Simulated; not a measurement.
# Collinear magnetic orders of NdSb

Does NdSb prefer parallel or opposed moments?

Program: an electronic-structure code. Level of theory: PBE with U = 6 eV on Nd f; plane-wave spin-polarised DFT, collinear, default PAW files, self-consistent single point. Results are calculated unless marked as measured.

In doubt: a part-filled 4f shell, where there is one, can sit in one of many states, so energies may not be the lowest and differences between runs may mislead.

## (1) Set-up

It takes space group Fm-3m (No. 225, cubic). Conventional cell: a = 6.338 Å, b = 6.338 Å, c = 6.338 Å, α = 90.00°, β = 90.00°, γ = 90.00°. Nearest to Nd lie 6 Sb at 3.17 Å. Sb has 6 Nd at 3.17 Å nearest. Farther neighbours are not listed.

## (2) Order 1, typed as ferro +

The first start has every moment pointing the same way.

Contents of input.yaml:

```yaml
crystal:
  lattice:
    - [0.0, 3.169, 3.169]
    - [3.169, 0.0, 3.169]
    - [3.169, 3.169, 0.0]
  atoms:
    - { symbol: Nd, position: [0.0, 0.0, 0.0], spin: 3.0 }
    - { symbol: Sb, position: [0.5, 0.5, 0.5] }
magnetization:
  spin_polarized: true
kpoints:
  mp_grid: { grid: [12, 12, 12] }
hamiltonian:
  xc: pbe
  hubbard: { sites: [{ species: Nd, l: f, u_eff: 6.0 }] }
scf:
  occupations: { method: fermi_dirac, width: 0.15 }
checkpoint:
  write: ground.run
  compress: false
  write_wavefunctions: false
  write_every: 100000
```

Command:

```sh
> dft run input.yaml --threads 2 --pin off --max-ram 5120MiB --backend cpu --events-out ev --progress --plain --runs-dir out
```

Numbers of over 12 decimals in the logs are rounded to 6 here.

The program printed:

```text
Nd: projections on atomic orbitals take those of the free atom [Kr 4d10] 4f4 5s2 5p6 5d0 6s2, of charge +0.00 (hamiltonian.pseudopotentials.projection_atoms); the dataset's partial waves leave at most 1.1e-3 of an orbital's norm unspanned inside its sphere
Sb: projections on atomic orbitals take those of the free atom [Kr] 4d10 5s2 5p3, of charge +0.00 (hamiltonian.pseudopotentials.projection_atoms); the dataset's partial waves leave at most 3.6e-6 of an orbital's norm unspanned inside its sphere
band count auto-derived: 23 (N_el = 29.0; filled up to band 15; 20 by the electrons, moments and atoms)
Engine: dft, aarch64-unknown-linux-gnu
Pseudopotentials: kind: paw
Pseudopotential: Nd, paw, valence charge 14, recommended cutoff 420 eV (normal), Nd.paw
Pseudopotential: Sb, paw, valence charge 15, recommended cutoff 420 eV (normal), Sb.paw
Functional definition: PBE
  parameter kappa = 0.804
  parameter beta = 0.066725
  exchange = pbe_x(kappa = kappa, mu = beta*pi^2/3)
  correlation = pbe_c(beta = beta)
Crystal: 2 atoms, lattice volume = 63.650 Å³
Basis set: ecut = 420 eV, 1243 PW (Γ)
Bands: 26, of which v1, the nominal top of the filled ones, is band 15 counted from 1 (14 counted from 0)
Symmetry: 48 space group operations
Space group: Fm-3m (ITA 225), of the structure as read, at distance tolerance 4.0e-5 Å
Magnetic group: BNS 225.116 (UNI 1618), of the structure as read, at distance tolerance 4.0e-5 Å
k-points: 72 of 1728
Non-local potential: Nd, projectors of the file, l = 0: 3, l = 1: 2, l = 2: 2, l = 3: 3
Non-local potential: Sb, projectors of the file, l = 0: 2, l = 1: 2, l = 2: 2, l = 3: 2
PAW form: soft (Blöchl's): semilocal exchange-correlation on the pseudo side does not see the compensation charge
PAW one-centre angular grid: Nd, 590 points (default); XC on 64 Gauss nodes
PAW one-centre angular grid: Sb, 590 points (default); XC on 64 Gauss nodes
Initial density: superposition of atomic densities (chi_scale 0.1, normalization cell, long waves kept (reshape's long-wave potential 0.00 eV rms))
Initial wavefunctions: pseudopotential atomic-orbital guess
Functional: x = pbe(κ = 0.804, μ = 0.219515), c = pbe(β = 0.066725)
SCF iter   1: F=—  HF=-13816.717317 eV  |F-HF|=—  |Δ(HF+E_count)|=         —  Δρ=4.07e-2 (↑3.60e-2 ↓4.07e-2)  dr2=1.29e0  dr2_m=6.83e-1  M=2.995 μB ∫|m|=3.093 μB  β_m=0.30  ethr=3.10e-3  ⟨swp⟩=5.3  Hψ=17495  notcnv=0  defer=82
preconditioner: auto → Kerker (q_TF=auto, 2.393 Å⁻¹)  [metal: Δε(μ)=0.033 eV  Ē_g=7.631 eV  σ=0.150 eV  W_gap=0.06  n_scr=14 (ndim 8)  ℏωp=15.4 eV  f_vac=0.000  D(μ)=0.56/eV (n_scr^D=0)]
spin=Collinear: Kerker preconditioning applied to the charge; magnetization (m = ρ↑ − ρ↓) channel mixes plain (no charge-response kernel on spin).
SCF iter   2: F=—  HF=-13816.777700 eV  |F-HF|=—  |Δ(HF+E_count)|=   6.04e-2  Δρ=2.92e-2 (↑2.52e-2 ↓2.92e-2)  dr2=5.47e-1  dr2_m=3.49e-1  M=3.005 μB ∫|m|=3.105 μB  β_m=0.61  ethr=3.10e-3  ⟨swp⟩=2.0  Hψ=5118  notcnv=0
SCF iter   3: F=—  HF=-13816.991435 eV  |F-HF|=—  |Δ(HF+E_count)|=   2.14e-1  Δρ=3.44e-3 (↑3.10e-3 ↓3.44e-3)  dr2=1.26e-2  dr2_m=2.88e-3  M=3.011 μB ∫|m|=3.124 μB  β_m=0.70  ethr=1.89e-3  ⟨swp⟩=2.2  Hψ=7467  notcnv=0
SCF iter   4: F=—  HF=-13817.003788 eV  |F-HF|=—  |Δ(HF+E_count)|=   1.24e-2  Δρ=1.04e-3 (↑1.04e-3 ↓1.00e-3)  dr2=2.87e-3  dr2_m=4.71e-5  M=3.018 μB ∫|m|=3.134 μB  β_m=0.80  ethr=4.34e-5  ⟨swp⟩=2.0  Hψ=5956  notcnv=0
SCF iter   5: F=—  HF=-13817.005844 eV  |F-HF|=—  |Δ(HF+E_count)|=   2.06e-3  Δρ=5.35e-4 (↑5.35e-4 ↓4.18e-4)  dr2=7.94e-4  dr2_m=1.56e-5  M=3.021 μB ∫|m|=3.140 μB  β_m=0.90  ethr=9.89e-6  ⟨swp⟩=1.0  Hψ=3769  notcnv=0
SCF iter   6: F=—  HF=-13817.005736 eV  |F-HF|=—  |Δ(HF+E_count)|=   1.08e-4  Δρ=1.98e-4 (↑1.98e-4 ↓1.60e-4)  dr2=4.03e-5  dr2_m=1.14e-5  M=3.021 μB ∫|m|=3.141 μB  β_m=0.93  ethr=2.74e-6  ⟨swp⟩=2.0  Hψ=5280  notcnv=0
Symmetry: 24 space group operations
k-points: 98 of 1728
Initial density: handed on by an earlier stage of this run
SCF iter   1: F=—  HF=-13817.011109 eV  |F-HF|=—  |Δ(HF+E_count)|=         —  Δρ=2.36e-2 (↑2.36e-2 ↓1.99e-4)  dr2=4.05e-2  dr2_m=8.13e-2  M=3.025 μB ∫|m|=3.141 μB  ethr=3.45e-6  ⟨swp⟩=8.1  Hψ=30235  notcnv=0  defer=78
iteration 1: the SCF starts in the orbital order of the open f shells that the search before it chose, by its bands or by converging an SCF in each of two, with that order's moments; no other order was found more than 0.2 meV higher (one found slightly lower counts as degenerate)
preconditioner: auto → Kerker (q_TF=auto, 2.393 Å⁻¹)  [metal: Δε(μ)=0.068 eV  Ē_g=7.765 eV  σ=0.150 eV  W_gap=0.11  n_scr=14 (ndim 8)  ℏωp=15.4 eV  f_vac=0.000  D(μ)=0.39/eV (n_scr^D=0)]
spin=Collinear: Kerker preconditioning applied to the charge; magnetization (m = ρ↑ − ρ↓) channel mixes plain (no charge-response kernel on spin).
SCF iter   2: F=—  HF=-13817.017022 eV  |F-HF|=—  |Δ(HF+E_count)|=   5.91e-3  Δρ=6.77e-4 (↑6.77e-4 ↓3.77e-4)  dr2=9.47e-5  dr2_m=1.29e-4  M=3.024 μB ∫|m|=3.136 μB  β_m=0.30  ethr=3.45e-6  ⟨swp⟩=3.4  Hψ=12968  notcnv=0
SCF iter   3: F=—  HF=-13817.017033 eV  |F-HF|=—  |Δ(HF+E_count)|=   1.11e-5  Δρ=4.29e-4 (↑4.29e-4 ↓2.84e-4)  dr2=5.14e-5  dr2_m=5.99e-5  M=3.024 μB ∫|m|=3.135 μB  β_m=0.51  ethr=3.26e-7  ⟨swp⟩=2.0  Hψ=7640  notcnv=0
SCF iter   4: F=—  HF=-13817.017108 eV  |F-HF|=—  |Δ(HF+E_count)|=   7.44e-5  Δρ=1.13e-4 (↑1.13e-4 ↓9.38e-5)  dr2=1.79e-5  dr2_m=4.12e-6  M=3.023 μB ∫|m|=3.134 μB  β_m=0.72  ethr=1.77e-7  ⟨swp⟩=2.1  Hψ=8077  notcnv=0
SCF iter   5: F=—  HF=-13817.017112 eV  |F-HF|=—  |Δ(HF+E_count)|=   4.91e-6  Δρ=1.54e-5 (↑1.31e-5 ↓1.54e-5)  dr2=7.11e-7  dr2_m=1.66e-8  M=3.023 μB ∫|m|=3.133 μB  β_m=0.86  ethr=6.18e-8  ⟨swp⟩=2.0  Hψ=7958  notcnv=0
SCF iter   6: F=-13817.017112 eV  HF=-13817.017112 eV  |F-HF|=7.86e-9  |Δ(HF+E_count)|=   4.34e-8  Δρ=5.17e-6 (↑5.05e-6 ↓5.17e-6)  dr2=9.03e-8  dr2_m=1.56e-9  M=3.023 μB ∫|m|=3.133 μB  ethr=3.45e-10  ⟨swp⟩=5.2  Hψ=18176  notcnv=0
SCF 1 converged in 6 iterations: F = -13817.017112 eV  dr2 = 9.03e-8
  greatest PAW one-centre occupation: 0.995 electrons in one spin orbital (limit 2), on the Sb atom at site 1 (counted from 0), in its partial waves of l = 2
SCF converged after 12 iterations (6 of them in the search for the orbital order of the open f shells)
Magnetization: 3.0234 μB (16.0117 up, 12.9883 down)
Absolute magnetization: 3.1332 μB (∫|ρ↑−ρ↓|, with the PAW one-centre terms)
Spin contamination: 0.0234 ħ² per cell (⟨S²⟩ above its minimum at these occupations)
Per-site moments (μB) at R_I (Å): [(3.015885, 1.307212), (-0.047317, 1.307212)]
Free energy (F): -13817.017112 eV
Harris-Foulkes:  -13817.017112 eV  (|F-HF|=7.86e-9)
Internal energy: -13816.985823 eV  (E = F + TS)
E sigma→0 (E₀):  -13817.001468 eV
Entropy (-TS):   -0.031289 eV (-15.645 meV/atom)
Fermi energy:    10.838947 eV
--- Per-component energies (eV) ---
  E_band       = -198.942597
  E_kinetic    = 572.625205
  E_local      = -2371.428315  (includes V_loc(G=0)·N_el)
  E_nonlocal   = 400.758389
  E_hartree    = 1034.492465
  E_xc         = -366.722052
  E_vxc        = -343.524468  (∫ρ·V_xc dr)
  E_hubbard    = 0.281858  (on-site DFT+U / exact-exchange correction)
  E_vhub       = -8.604206  (the Hubbard potential's part of the band-sum identity)
  E_paw        = -10374.376949  (= ΣΔE_a)
  E_vpaw       = -517.763564  (= ΣTr[D̂ρ^β])
  E_aug_tail   = -0.000002  (compensation charges beyond the density's cutoff)
  E_ewald      = -2712.616421
  E_smearing   = -0.031289  (= −TS)
  E_closure    = -0.000000  (closes the sum)
  Σ components = -13817.017112   (vs F -13817.017112, Δ=0.00e0)
--- Band table (eV; the first three rows and the last of 196) ---
  k-point 0 ↑: bands = [... 11 lower, 5.2694, 5.2694, 11.2447, 11.2447, 11.2447, 11.7152, 11.7152, 11.7152, ... 7 higher]
  k-point 1 ↑: bands = [... 11 lower, 5.2680, 5.2700, 10.6661, 10.8452, 10.8452, 11.8342, 11.8342, 11.8619, ... 7 higher]
  k-point 2 ↑: bands = [... 11 lower, 5.2645, 5.2727, 9.6932, 10.2146, 10.2146, 11.9439, 12.0448, 12.0448, ... 7 higher]
  k-point 97 ↓: bands = [... 11 lower, 9.0153, 9.0167, 13.0302, 13.1761, 13.4422, 13.4858, 13.5132, 13.8161, ... 7 higher]
Occupation matrices written to <dir>
```

The job ended after 59 s (2 threads of Arm Neoverse N1, shared host; peak memory 0.63 GiB; 1.9 min of CPU time).

Site moment by atom:

```csv
atom,site moment (μB)
Nd1,3.02
Sb2,-0.05
```

The run ends ferromagnetic, with moments up to 3.02 μB.

## (3) Run 2 (antiferro q=(0,0,1/2) +−)

Wavevectors q are in fractions of the reciprocal vectors of the first cell as typed.

Opposed moments come next; the k mesh has the same density, so that energies compare.

The shells start from the occupation matrices of the lowest run so far, in the hope that the orders share one orbital state.

This order needs a doubled cell of 4 atoms.

Contents of input.yaml:

```yaml
crystal:
  lattice:
    - [0.0, 3.169, 3.169]
    - [3.169, 0.0, 3.169]
    - [6.338, 6.338, 0.0]
  atoms:
    - { symbol: Nd, position: [0.0, 0.0, 0.0], spin: 3.0 }
    - { symbol: Nd, position: [0.0, 0.0, 0.5], spin: -3.0 }
    - { symbol: Sb, position: [0.5, 0.5, 0.25] }
    - { symbol: Sb, position: [0.5, 0.5, 0.75] }
magnetization:
  spin_polarized: true
kpoints:
  mp_grid: { grid: [12, 12, 6] }
hamiltonian:
  xc: pbe
  hubbard:
    occupation_matrices:
      a0_more:
        matrix:
          - [0.2341, 0.0, 0.0, 0.4102, 0.0, 0.0, 0.0]
          - [0.0, 0.9674, 0.0, 0.0, 0.0, 0.1578, 0.0]
          - [0.0, 0.0, 0.1731, 0.0, 0.0, 0.0, -0.3629]
          - [0.4102, 0.0, 0.0, 0.772, 0.0, 0.0, 0.0]
          - [0.0, 0.0, 0.0, 0.0, 0.002, 0.0, 0.0]
          - [0.0, 0.1578, 0.0, 0.0, 0.0, 0.0387, 0.0]
          - [0.0, 0.0, -0.3629, 0.0, 0.0, 0.0, 0.833]
      a0_less:
        matrix:
          - [0.0086, 0.0, 0.0, -0.0005, 0.0, 0.0, 0.0]
          - [0.0, 0.0049, 0.0, 0.0, 0.0, -0.0024, 0.0]
          - [0.0, 0.0, 0.0058, 0.0, 0.0, 0.0, 0.0027]
          - [-0.0005, 0.0, 0.0, 0.0034, 0.0, 0.0, 0.0]
          - [0.0, 0.0, 0.0, 0.0, 0.002, 0.0, 0.0]
          - [0.0, -0.0024, 0.0, 0.0, 0.0, 0.0071, 0.0]
          - [0.0, 0.0, 0.0027, 0.0, 0.0, 0.0, 0.0062]
    sites:
      - { site: 0, l: f, u_eff: 6.0, starting_ns: [{ spin: up, occupation_matrix: a0_more }, { spin: down, occupation_matrix: a0_less }] }
      - { site: 1, l: f, u_eff: 6.0, starting_ns: [{ spin: up, occupation_matrix: a0_less }, { spin: down, occupation_matrix: a0_more }] }
scf:
  occupations: { method: fermi_dirac, width: 0.15 }
  lower_state_search: "off"
checkpoint:
  write: ground.run
  compress: false
  write_wavefunctions: false
  write_every: 100000
```

The program printed:

```text
Warning: crystal.symmetry: narrowed to the stabiliser of the occupation matrices — unitary ops 12 → 2, anti-unitary 12 → 2; lowered by the specified shells (site 0, l: f), (site 1, l: f); largest admitted image defect 4.4e-16, smallest excluded 6.7e-5 — at a rounding scale rather than a splitting's, so precision (not physics) most likely lowered the group: (i) a fixed point transcribed at too few decimals — re-emit the block at full precision (to 7 decimals or more, rounded to nearest) from a symmetrised source (a converged report's `n_mat` / `n_mat_spinor`) (of a frozen-density pass: in the run whose state it reads); [rest of the remark cut]
[...]
band count auto-derived: 45, from the close of a first SCF at 39 (N_el = 58.0; filled up to band 29; 39 by the electrons, moments and atoms)
[...]
Crystal: 4 atoms, lattice volume = 127.300 Å³
Basis set: ecut = 420 eV, 2467 PW (Γ)
Bands: 39, of which v1, the nominal top of the filled ones, is band 29 counted from 1 (28 counted from 0)
Symmetry: 2 space group operations
k-points: 436 of 864
[...]
Starting moments: Σ|m| = 6 μB on 2 of 4 sites
[...]
SCF iter   1: F=—  HF=-27632.123862 eV  |F-HF|=—  |Δ(HF+E_count)|=         —  Δρ=5.14e-2 (↑5.14e-2 ↓5.14e-2)  dr2=4.23e0  dr2_m=2.46e0  M=0.000 μB ∫|m|=6.848 μB  β_m=1.00  ethr=3.10e-3  ⟨swp⟩=5.9  Hψ=62883  notcnv=0
[...]
SCF iter   9: F=—  HF=-27634.036427 eV  |F-HF|=—  |Δ(HF+E_count)|=   6.13e-3  Δρ=1.57e-4 (↑1.57e-4 ↓1.57e-4)  dr2=1.00e-4  dr2_m=6.90e-6  M=0.000 μB ∫|m|=6.353 μB  β_m=0.30  ethr=2.78e-7  ⟨swp⟩=2.7  Hψ=32352  notcnv=0
[...]
spin-set hold released at iteration 9 (site moments contracting): the magnetisation degrees of freedom join the quasi-Newton model from the next iteration; the mixer history was flushed
SCF iter  10: F=—  HF=-27634.039647 eV  |F-HF|=—  |Δ(HF+E_count)|=   3.22e-3  Δρ=7.87e-5 (↑7.87e-5 ↓7.87e-5)  dr2=2.70e-5  dr2_m=1.62e-6  M=0.000 μB ∫|m|=6.353 μB  β_m=0.64  ethr=1.72e-7  ⟨swp⟩=2.0  Hψ=28393  notcnv=0
[...]
SCF iter  16: F=-27634.042861 eV  HF=-27634.042861 eV  |F-HF|=8.13e-8  |Δ(HF+E_count)|=   1.06e-6  Δρ=1.83e-6 (↑1.83e-6 ↓1.83e-6)  dr2=2.37e-9  dr2_m=1.73e-9  M=0.000 μB ∫|m|=6.350 μB  ethr=2.81e-12  ⟨swp⟩=6.2  Hψ=61684  notcnv=0
SCF 1, on 39 bands, converged in 16 iterations: F = -27634.042861 eV; the run's SCF on all bands comes behind
[...]
The result of the SCF on 39 bands, without forces or a stress, told ahead of the SCF on all bands, whose result is the run's:
SCF converged after 16 iterations
Magnetization: 0.0000 μB (29.0000 up, 29.0000 down)
Absolute magnetization: 6.3513 μB (∫|ρ↑−ρ↓|, with the PAW one-centre terms)
[...]
Per-site moments (μB) at R_I (Å): [(3.043456, 1.307212), (-3.043456, 1.307212), (-2.9658474843533014e-18, 1.307212), (-7.533001945555553e-18, 1.307212)]
Free energy (F): -27634.042861 eV
[...]
Internal energy: -27633.980723 eV  (E = F + TS)
E sigma→0 (E₀):  -27634.011792 eV
Entropy (-TS):   -0.062138 eV (-15.535 meV/atom)
Fermi energy:    10.838547 eV
[...]
--- Specified on-site occupations, and those of the state reported ---
  electrons in the specified blocks: 6.1166 specified, 6.1139 found
  site 1 (l=f) ↓: largest change of an orbital's occupation 0.0015; electrons 3.0203 specified, 3.0220 found; spectral distance 0.0018
  site 0 (l=f) ↑: largest change of an orbital's occupation 0.0015; electrons 3.0203 specified, 3.0220 found; spectral distance 0.0018
[...]
--- Band table (eV; the first three rows and the last of 872) ---
  k-point 0 ↑: bands = [... 25 lower, 8.9535, 11.2862, 11.2862, 11.2889, 11.8636, 11.8636, 11.8690, 12.1991, ... 6 higher]
  k-point 1 ↑: bands = [... 25 lower, 9.0386, 10.7041, 10.8918, 10.8918, 11.9746, 11.9746, 11.9910, 12.2094, ... 6 higher]
  k-point 2 ↑: bands = [... 25 lower, 9.2895, 9.7233, 10.2672, 10.2672, 12.0398, 12.1298, 12.1298, 12.2178, ... 6 higher]
  k-point 435 ↓: bands = [... 25 lower, 9.0199, 9.0663, 9.5059, 9.6338, 11.8800, 11.9616, 12.1166, 12.1360, ... 6 higher]
Bands: 45, of which v1, the nominal top of the filled ones, is band 29 counted from 1 (28 counted from 0)
[...]
Starting moments: Σ|m| = 6 μB on 2 of 4 sites; this step starts from the density that it was given
iter 1 solved again at ethr=5.54e-7 eV; its pass at ethr=3.10e-3 eV (dr2=3.21e-4 eV) is discarded
SCF iter   1: F=—  HF=-27634.042861 eV  |F-HF|=—  |Δ(HF+E_count)|=         —  Δρ=2.04e-6 (↑2.04e-6 ↓2.04e-6)  dr2=5.15e-9  dr2_m=1.74e-9  M=0.000 μB ∫|m|=6.350 μB  β_m=0.30  ethr=5.54e-7  ⟨swp⟩=3.9  Hψ=128054  notcnv=0
eigensolver tolerance schedule: the retry pair's looser diagonalisation over-reported the residual by 62394.86 of it (diagonalisation noise at an unbounded share of the residual, at the tolerance the schedule requests for it); recorded, not acted on — ethr = c·dr2/N_el stays at c = 1.0e-1
[...]
SCF iter   2: F=-27634.042861 eV  HF=-27634.042861 eV  |F-HF|=8.07e-8  |Δ(HF+E_count)|=   3.05e-7  Δρ=1.76e-6 (↑1.76e-6 ↓1.76e-6)  dr2=1.86e-9  dr2_m=1.72e-9  M=0.000 μB ∫|m|=6.350 μB  ethr=8.88e-12  ⟨swp⟩=8.9  Hψ=97117  notcnv=0
SCF 2 converged in 2 iterations: F = -27634.042861 eV  dr2 = 1.86e-9
SCF converged after 18 iterations (16 of them on 39 bands)
Magnetization: 0.0000 μB (29.0000 up, 29.0000 down)
Absolute magnetization: 6.3513 μB (∫|ρ↑−ρ↓|, with the PAW one-centre terms)
[...]
Per-site moments (μB) at R_I (Å): [(3.043458, 1.307212), (-3.043458, 1.307212), (8.293630828929794e-18, 1.307212), (-1.8792638748502214e-17, 1.307212)]
Free energy (F): -27634.042861 eV
[...]
Internal energy: -27633.980723 eV  (E = F + TS)
E sigma→0 (E₀):  -27634.011792 eV
Entropy (-TS):   -0.062139 eV (-15.535 meV/atom)
Fermi energy:    10.838545 eV
[...]
--- Specified on-site occupations, and those of the state reported ---
  electrons in the specified blocks: 6.1166 specified, 6.1139 found
[...]
--- Band table (eV; the first three rows and the last of 872) ---
  k-point 0 ↑: bands = [... 25 lower, 8.9535, 11.2862, 11.2862, 11.2889, 11.8636, 11.8636, 11.8689, 12.1991, ... 12 higher]
  k-point 1 ↑: bands = [... 25 lower, 9.0386, 10.7041, 10.8918, 10.8918, 11.9746, 11.9746, 11.9910, 12.2094, ... 12 higher]
  k-point 2 ↑: bands = [... 25 lower, 9.2895, 9.7233, 10.2672, 10.2672, 12.0398, 12.1298, 12.1298, 12.2178, ... 12 higher]
  k-point 435 ↓: bands = [... 25 lower, 9.0199, 9.0663, 9.5059, 9.6338, 11.8800, 11.9615, 12.1166, 12.1360, ... 12 higher]
Occupation matrices written to <dir>
```

The job ended after 5.9 min (2 threads; peak memory 3.5 GiB; 12 min of CPU time).

Site moment by atom:

```csv
atom,site moment (μB)
Nd1,3.04
Nd2,-3.04
Sb3,0.00
Sb4,0.00
```

The run ends antiferromagnetic, with moments up to 3.04 μB, 2.16 meV an atom below the first run in free energy.

(Continued in part 2 of 2.)

[Logs and program files are shortened in this print: banners, set-up blocks, solver, clock and traceback lines can be left out without a mark of their own.]

[Logs are printed without paths, hosts, clocks, repeated set-up lines and the standing remarks that a program may print on its own settings, such as how far it seeks lower states.]

[Hosts, paths, dates, database ids (printed as entryN), source tags and the programs' standing remarks are cut or masked in the printed files.]

[Where a cell is said to come from a database of computed structures, the database is the Materials Project.]
